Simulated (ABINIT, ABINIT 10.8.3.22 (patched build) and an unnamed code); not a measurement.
## Do two plane-wave codes agree on RbBr (Pm-3m)?

Wanted: a cross-check of GW on RbBr (Pm-3m) between programs and kinds of potentials.

Method: LDA and many-body steps on it, plane waves, in ABINIT 10.8.3.22 (patched build) and the unnamed code.

## (1) The structure

It takes space group Pm-3m (No. 221, cubic). The conventional cell has a = 4.126 Å, b = 4.126 Å, c = 4.126 Å, α = 90.00°, β = 90.00°, γ = 90.00°. Rb has 8 Br at 3.57 Å nearest. Nearest to Br lie 8 Rb at 3.57 Å. Farther neighbours and most contacts between anions are not listed.

The cell and positions are those that the Materials Project relaxed with its own functionals (PBE, PBE+U or r2SCAN), kept fixed. This is not the form that RbBr usually takes at ambient conditions.

## (2) Empty states on the mesh, 4×4×4 mesh, 134 bands

This step: ABINIT 10.8.3.22 (patched build); DFT, LDA, plane waves, norm-conserving pseudopotentials.

The sums over transitions need many empty states on a uniform mesh; this step solves for them.

Contents of run.abi:

```
acell 3*1.0 Angstrom
rprim 
  4.126077300000 0.000000000000 0.000000000000
  0.000000000000 4.126077300000 0.000000000000
  0.000000000000 0.000000000000 4.126077300000
ntypat 2
znucl 37 35
natom 2
typat 1 2
xred 
  0.000000000000 0.000000000000 0.000000000000
  0.500000000000 0.500000000000 0.500000000000
pp_dirpath "pseudos"
pseudos "Rb.upf, Br.upf"
ecut 18
ngkpt 4 4 4
nshiftk 1
shiftk 0 0 0
kptopt 1
chksymbreak 0
iscf -2
irdden 1
istwfk *1
nband 134
nbdbuf 12
tolwfr 1e-09
nstep 60
prtvol 0
indata_prefix "in"
outdata_prefix "out"
tmpdata_prefix "tmp"
```

Run with:

```
> abinit run.abi > log
```

Numbers of over 12 decimals in the logs are rounded to 6 here.

The log of the run:

```text
.Version 10.8.3.22 of ABINIT. v10.8.2 released Aug 2026.

 Symmetries : space group Pm -3 m (#221); Bravais cP (primitive cubic)
[... echo of the input left out ...]
== DATASET  1 ==================================================================
-   mpi_nproc: 1, omp_nthreads: -1 (-1 if OMP is not activated)

--- !DatasetInfo
iteration_state: {dtset: 1, }
dimensions: {natom: 2, nkpt: 10, mband: 134, nsppol: 1, nspinor: 1, nspden: 1, mpw: 1750, }
cutoff_energies: {ecut:  18.0, pawecutdg:  -1.0, }
[...]
2.70984    2.71176    2.71176    2.71176    2.71552    2.71552    2.71552    2.77437
   2.77437    2.77437    2.78240    2.78240    2.78240    2.79015    2.79015    2.86293
   2.98384    2.98512    2.98745    2.99216    2.99303    2.99443
 prteigrs : prtvol=0 or 1, do not print more k-points.

== END DATASET(S) ==============================================================
================================================================================

 -outvars: echo values of variables after computation  --------
            nband         134
             nkpt          10
          spgroup         221
 [... the other variables as echoed above ...]

 Calculation completed.
```

Wall time 62 s (1 MPI rank of Arm Neoverse V2, shared host); peak memory 0.09 GiB.

Numbers from this step:

```
gap                                                           : 3.673 eV
k of the valence top                                          : 0.5, 0.5, 0
k of the conduction bottom                                    : 0, 0, 0
least direct gap                                              : 3.832 eV
k points computed                                             : 10
lowest point of the top converged band, above the valence top : 72.8661 eV
```

On this mesh the gap is 3.673 eV.

The density comes from a self-consistent run that is not shown.

## (3) Screening, 4×4×4 mesh, 54 bands, screening to 114.3 eV

The RPA dielectric matrix is built and inverted for each q.

This step: RPA screening on LDA, plane waves, norm-conserving pseudopotentials.

Changes to run.abi since step 2:

```diff
@@ -20,10 +20,11 @@
 chksymbreak 0
-iscf -2
-irdden 1
 istwfk *1
-nband 134
-nbdbuf 12
-tolwfr 1e-09
-nstep 60
-prtvol 0
+occopt 1
+irdwfk 1
+optdriver 3
+nband 54
+ecuteps 4.2
+inclvkb 2
+awtr 1
+symchi 1
 indata_prefix "in"
```

Run with:

```
> abinit run.abi > log
```

The log of the run:

```text
.Version 10.8.3.22 of ABINIT. v10.8.2 released Aug 2026.

 Symmetries : space group Pm -3 m (#221); Bravais cP (primitive cubic)
[... echo of the input left out ...]
== DATASET  1 ==================================================================
-   mpi_nproc: 1, omp_nthreads: -1 (-1 if OMP is not activated)

--- !DatasetInfo
iteration_state: {dtset: 1, }
dimensions: {natom: 2, nkpt: 10, mband: 54, nsppol: 1, nspinor: 1, nspden: 1, mpw: 1750, }
cutoff_energies: {ecut:  18.0, pawecutdg:  -1.0, }
electrons: {nelect:   1.60000000E+01, charge:   0.00000000E+00, occopt:   1.00000000E+00, tsmear:   1.00000000E-02, }

 SCREENING: Calculation of the susceptibility and dielectric matrices

 Based on a program developped by R.W. Godby, V. Olevano, G. Onida, and L. Reining.
 Incorporated in ABINIT by V. Olevano, G.-M. Rignanese, and M. Torrent.
.Using double precision arithmetic ; gwpc =  8

[... cell and pseudopotentials left out ...]
--------------------------------------------------------------------------------

 ==== K-mesh for the wavefunctions ====
 Number of points in the irreducible wedge :    10
[... list of points left out ...]
 Together with 48 symmetry operations and time-reversal symmetry
 yields    64 points in the full Brillouin Zone.

 ==== Q-mesh for the screening function ====
 Number of points in the irreducible wedge :    10
[... list of points left out ...]
 Together with 48 symmetry operations and time-reversal symmetry
 yields    64 points in the full Brillouin Zone.

 setmesh: FFT mesh size selected  =    24x   24x   24
          total number of points  =        13824

 vcoul_init : cutoff-mode = AUXILIARY_FUNCTION
 q-points for optical limit:   1
     1)      0.000010    0.000020    0.000030

- screening: taking advantage of time-reversal symmetry
- Maximum band index for partially occupied states nbvw = 8
- Remaining bands to be divided among processors   nbcw = 46
- Number of bands treated by each node ~46

 Number of electrons calculated from density =   16.0000; Expected =   16.0000
 average of density, n =  0.033753
 r_s =    1.9196
 omega_plasma =   17.7219 [eV]

 calculating chi0 at frequencies [eV] :
  1    0.000000E+00    0.000000E+00
  2    0.000000E+00    1.772194E+01

--------------------------------------------------------------------------------
  q-point number  1        q = ( 0.000000, 0.000000, 0.000000) [r.l.u.]
--------------------------------------------------------------------------------
[... chi0 elements left out ...]
 For q-point:  0.000010 0.000020 0.000030
  dielectric constant =   2.8544
  dielectric constant without local fields =   3.3887

  Average fulfillment of the sum rule on Im[epsilon] for q-point    1 :     68.51  [%]
[... wings left out ...]
  q-point number  2        q = ( 0.250000, 0.000000, 0.000000) [r.l.u.]
--------------------------------------------------------------------------------
[... chi0 elements left out ...]
  Average fulfillment of the sum rule on Im[epsilon] for q-point    2 :     86.91  [%]

 [... 8 further q-points ...]
```

Elapsed: 24 s, on 1 MPI rank; peak memory 0.19 GiB.

This step gave:

```yaml
eps_infinity_with_local_fields_on_this_mesh_along_the_program_s_q_direction: 2.854
the_same_without_local_fields: 3.389
plasma_frequency: 17.72 eV
plane_waves_in_the_screening_matrix: 179
```

Local fields lower ε∞ by 16 %. On a Γ-centred mesh this coarse the value itself is usually too large, while a short band sum pulls it down.

## (4) ABINIT, norm-conserving, Godby-Needs plasmon pole

The self-energy is evaluated for the states that the input lists, and the levels follow from it, in one-shot runs by the linearised quasiparticle equation.

This step: G0W0 on LDA, plane waves, norm-conserving pseudopotentials.

Changes to run.abi since step 3:

```diff
@@ -23,8 +23,17 @@
 irdwfk 1
-optdriver 3
+optdriver 4
 nband 54
+gwcalctyp 0
+ecutsigx 18
+symsigma 1
+nkptgw 2
+kptgw 
+  0.5000000000 0.5000000000 0.0000000000
+  0.0000000000 0.0000000000 0.0000000000
+bdgw 
+  6 10
+  6 11
 ecuteps 4.2
-inclvkb 2
-awtr 1
-symchi 1
+irdscr 1
+ppmodel 1
 indata_prefix "in"
```

Run with:

```
> abinit run.abi > log
```

The log of the run:

```text
.Version 10.8.3.22 of ABINIT. v10.8.2 released Aug 2026.

 Symmetries : space group Pm -3 m (#221); Bravais cP (primitive cubic)
[... echo of the input left out ...]
== DATASET  1 ==================================================================
-   mpi_nproc: 1, omp_nthreads: -1 (-1 if OMP is not activated)

--- !DatasetInfo
iteration_state: {dtset: 1, }
dimensions: {natom: 2, nkpt: 10, mband: 54, nsppol: 1, nspinor: 1, nspden: 1, mpw: 1750, }
cutoff_energies: {ecut:  18.0, pawecutdg:  -1.0, }
electrons: {nelect:   1.60000000E+01, charge:   0.00000000E+00, occopt:   1.00000000E+00, tsmear:   1.00000000E-02, }

 SIGMA: Calculation of the GW corrections

 Based on a program developped by R.W. Godby, V. Olevano, G. Onida, and L. Reining.
 Incorporated in ABINIT by V. Olevano, G.-M. Rignanese, and M. Torrent.
.Using double precision arithmetic ; gwpc =  8

[... cell and pseudopotentials left out ...]
--------------------------------------------------------------------------------

 ==== K-mesh for the wavefunctions ====
 Number of points in the irreducible wedge :    10
[... list of points left out ...]
 Together with 48 symmetry operations and time-reversal symmetry
 yields    64 points in the full Brillouin Zone.

 ==== Q-mesh for screening function ====
 Number of points in the irreducible wedge :    10
[... list of points left out ...]
 Together with 48 symmetry operations and time-reversal symmetry
 yields    64 points in the full Brillouin Zone.

 vcoul_init : cutoff-mode = AUXILIARY_FUNCTION
 q-points for optical limit:   1
     1)      0.000010    0.000020    0.000030
 setmesh: FFT mesh size selected  =    30x   30x   30
          total number of points  =        27000

 Number of electrons calculated from density =   16.0000; Expected =   16.0000
 average of density, n =  0.033753
 r_s =    1.9196
 omega_plasma =   17.7219 [eV]

 === KS Band Gaps ===
  >>>> For spin  1
   Minimum direct gap =   3.8318 [eV], located at k-point      :   0.0000  0.0000  0.0000
   Fundamental gap    =   3.6730 [eV], Top of valence bands at :   0.5000  0.5000  0.0000
                                       Bottom of conduction at :   0.0000  0.0000  0.0000
 SIGMA fundamental parameters:
 PLASMON POLE MODEL  1
 number of plane-waves for SigmaX                 1743
 number of plane-waves for SigmaC and W            179
 number of plane-waves for wavefunctions          1743
 number of bands                                    54
 number of independent spin polarizations            1
 number of spinorial components                      1
 number of k-points in IBZ                          10
 number of q-points in IBZ                          10
 number of symmetry operations                      48
 number of k-points in BZ                           64
 number of q-points in BZ                           64
 number of frequencies for dSigma/dE                 9
 frequency step for dSigma/dE [eV]                0.25
 number of omega for Sigma on real axis              0
 max omega for Sigma on real axis  [eV]           0.00
 zcut for avoiding poles [eV]                     0.10

 EPSILON^-1 parameters (SCR file):
 dimension of the eps^-1 matrix on file            179
 dimension of the eps^-1 matrix used               179
 number of plane-waves for wavefunctions          1743
 number of bands                                    54
 number of q-points in IBZ                          10
 number of frequencies                               2
 number of real frequencies                          1
 number of imag frequencies                          1

 matrix elements of self-energy operator (all in [eV])

 Perturbative Calculation

--- !SelfEnergy_ee
iteration_state: {dtset: 1, }
kpoint     : [   0.500,    0.500,    0.000, ]
spin       : 1
KS_gap     :    4.993
QP_gap     :    7.559
Delta_QP_KS:    2.566
data: !SigmaeeData |
     Band     E0 <VxcDFT>   SigX SigC(E0)      Z dSigC/dE  Sig(E)    E-E0       E
        6  -1.140 -12.018 -16.113   2.385   0.804  -0.244 -13.393  -1.375  -2.515
        7  -1.140 -12.018 -16.113   2.385   0.804  -0.244 -13.393  -1.375  -2.515
        8  -0.062 -12.756 -16.559   2.273   0.808  -0.238 -13.992  -1.236  -1.298
        9   4.931  -7.756  -3.282  -2.923   0.857  -0.166  -6.426   1.330   6.262
       10   5.895  -8.394  -3.752  -2.903   0.855  -0.170  -6.907   1.486   7.381

--- !SelfEnergy_ee
iteration_state: {dtset: 1, }
kpoint     : [   0.000,    0.000,    0.000, ]
spin       : 1
KS_gap     :    3.832
QP_gap     :    6.298
Delta_QP_KS:    2.466
data: !SigmaeeData |
     Band     E0 <VxcDFT>   SigX SigC(E0)      Z dSigC/dE  Sig(E)    E-E0       E
        6  -0.221 -12.661 -16.491   2.278   0.808  -0.238 -13.915  -1.253  -1.474
        7  -0.221 -12.661 -16.491   2.278   0.808  -0.238 -13.915  -1.253  -1.474
        8  -0.221 -12.661 -16.491   2.278   0.808  -0.238 -13.915  -1.253  -1.474
        9   3.611  -7.954  -3.630  -2.909   0.857  -0.167  -6.742   1.213   4.824
       10   5.256  -7.801  -3.306  -2.870   0.857  -0.167  -6.408   1.392   6.649
       11   5.256  -7.801  -3.306  -2.870   0.857  -0.167  -6.408   1.392   6.649

== END DATASET(S) ==============================================================
================================================================================

 -outvars: echo values of variables after computation  --------
           etotal      0.0000000000E+00
            nband          54
             nkpt          10
          spgroup         221
 [... the other variables as echoed above ...]

 Calculation completed.
```

Run time: 12 s. Hardware: 1 MPI rank; peak memory 0.21 GiB.

Numbers from this step:

- G0W0 gap on the points computed: 6.122 eV
- starting gap on the mesh: 3.673 eV
- k of the valence top: 0.5, 0.5, 0
- k of the conduction bottom: 0, 0, 0
- Z at the valence top: 0.808
- Z at the conduction bottom: 0.857
- least direct G0W0 gap on the computed points: 6.298 eV

The gap on the mesh goes from 3.67 eV to 6.12 eV, a correction of +2.45 eV.

## (5) Screening, 4×4×4 mesh, 54 bands, screening to 114.3 eV

This step: RPA screening on LDA, plane waves, norm-conserving pseudopotentials.

Changes to run.abi since step 4:

```diff
@@ -23,17 +23,14 @@
 irdwfk 1
-optdriver 4
+optdriver 3
 nband 54
-gwcalctyp 0
-ecutsigx 18
-symsigma 1
-nkptgw 2
-kptgw 
-  0.5000000000 0.5000000000 0.0000000000
-  0.0000000000 0.0000000000 0.0000000000
-bdgw 
-  6 10
-  6 11
 ecuteps 4.2
-irdscr 1
-ppmodel 1
+inclvkb 2
+awtr 1
+symchi 1
+gwcalctyp 2
+nfreqre 16
+freqremax 40 eV
+nfreqim 8
+spmeth 1
+nomegasf 120
 indata_prefix "in"
```

Run with:

```
> abinit run.abi > log
```

The log of the run:

```text
.Version 10.8.3.22 of ABINIT. v10.8.2 released Aug 2026.

 Symmetries : space group Pm -3 m (#221); Bravais cP (primitive cubic)
[... echo of the input left out ...]
== DATASET  1 ==================================================================
-   mpi_nproc: 1, omp_nthreads: -1 (-1 if OMP is not activated)

--- !DatasetInfo
iteration_state: {dtset: 1, }
dimensions: {natom: 2, nkpt: 10, mband: 54, nsppol: 1, nspinor: 1, nspden: 1, mpw: 1750, }
cutoff_energies: {ecut:  18.0, pawecutdg:  -1.0, }
electrons: {nelect:   1.60000000E+01, charge:   0.00000000E+00, occopt:   1.00000000E+00, tsmear:   1.00000000E-02, }

 SCREENING: Calculation of the susceptibility and dielectric matrices

 Based on a program developped by R.W. Godby, V. Olevano, G. Onida, and L. Reining.
 Incorporated in ABINIT by V. Olevano, G.-M. Rignanese, and M. Torrent.
.Using double precision arithmetic ; gwpc =  8

[... cell and pseudopotentials left out ...]
--------------------------------------------------------------------------------

 ==== K-mesh for the wavefunctions ====
 Number of points in the irreducible wedge :    10
[... list of points left out ...]
 Together with 48 symmetry operations and time-reversal symmetry
 yields    64 points in the full Brillouin Zone.

 ==== Q-mesh for the screening function ====
 Number of points in the irreducible wedge :    10
[... list of points left out ...]
 Together with 48 symmetry operations and time-reversal symmetry
 yields    64 points in the full Brillouin Zone.

 setmesh: FFT mesh size selected  =    24x   24x   24
          total number of points  =        13824

 vcoul_init : cutoff-mode = AUXILIARY_FUNCTION
 q-points for optical limit:   1
     1)      0.000010    0.000020    0.000030

- screening: taking advantage of time-reversal symmetry
- Maximum band index for partially occupied states nbvw = 8
- Remaining bands to be divided among processors   nbcw = 46
- Number of bands treated by each node ~46

 Number of electrons calculated from density =   16.0000; Expected =   16.0000
 average of density, n =  0.033753
 r_s =    1.9196
 omega_plasma =   17.7219 [eV]

 calculating chi0 at frequencies [eV] :
  1    0.000000E+00    0.000000E+00
  2    2.666667E+00    0.000000E+00
  3    5.333333E+00    0.000000E+00
[...]
23    0.000000E+00    4.513470E+01
 24    0.000000E+00    6.355014E+01

--------------------------------------------------------------------------------
  q-point number  1        q = ( 0.000000, 0.000000, 0.000000) [r.l.u.]
--------------------------------------------------------------------------------
[... chi0 elements left out ...]
  [... further frequencies ...]

 No. of calculated frequencies >  15, stop printing
 For q-point:  0.000010 0.000020 0.000030
  dielectric constant =   2.8571
  dielectric constant without local fields =   3.3924

  Average fulfillment of the sum rule on Im[epsilon] for q-point    1 :     68.51  [%]
[... wings left out ...]
  q-point number  2        q = ( 0.250000, 0.000000, 0.000000) [r.l.u.]
--------------------------------------------------------------------------------
[... chi0 elements left out ...]
  [... further frequencies ...]

 No. of calculated frequencies >  15, stop printing
  Average fulfillment of the sum rule on Im[epsilon] for q-point    2 :     86.91  [%]

 [... 8 further q-points ...]
```

Run time: 42 s. Hardware: 1 MPI rank; peak memory 0.26 GiB.

This step gave:

| Quantity | Value |
| --- | --- |
| ε∞ with local fields, on this mesh, along the program's q direction | 2.857 |
| the same without local fields | 3.392 |
| plasma frequency | 17.72 eV |
| plane waves in the screening matrix | 179 |

(Continued in part 2 of 2.)

[Paths, hosts, dates, memory and timing lines, banners, echoed tables and standing remarks are left out of the program output.]

[Logs are printed without paths, hosts, clocks, repeated set-up lines and the standing remarks that a program may print on its own settings, such as how far it seeks lower states.]

[Runs of the session that timed out or met a known fault of the program may be left out.]

[Hosts, paths, dates, database ids (printed as entryN), source tags and the programs' standing remarks are cut or masked in the printed files.]

[G0W0 gaps are taken among the corrected bands and points alone; a level outside them can change the order at an edge.]

[Where the unnamed code stands beside ABINIT at settings called matched, ABINIT's density can come from a denser mesh and the files from another edition; pairs whose starting gaps differed by over 0.03 eV were left out, so agreement reads better than it is.]
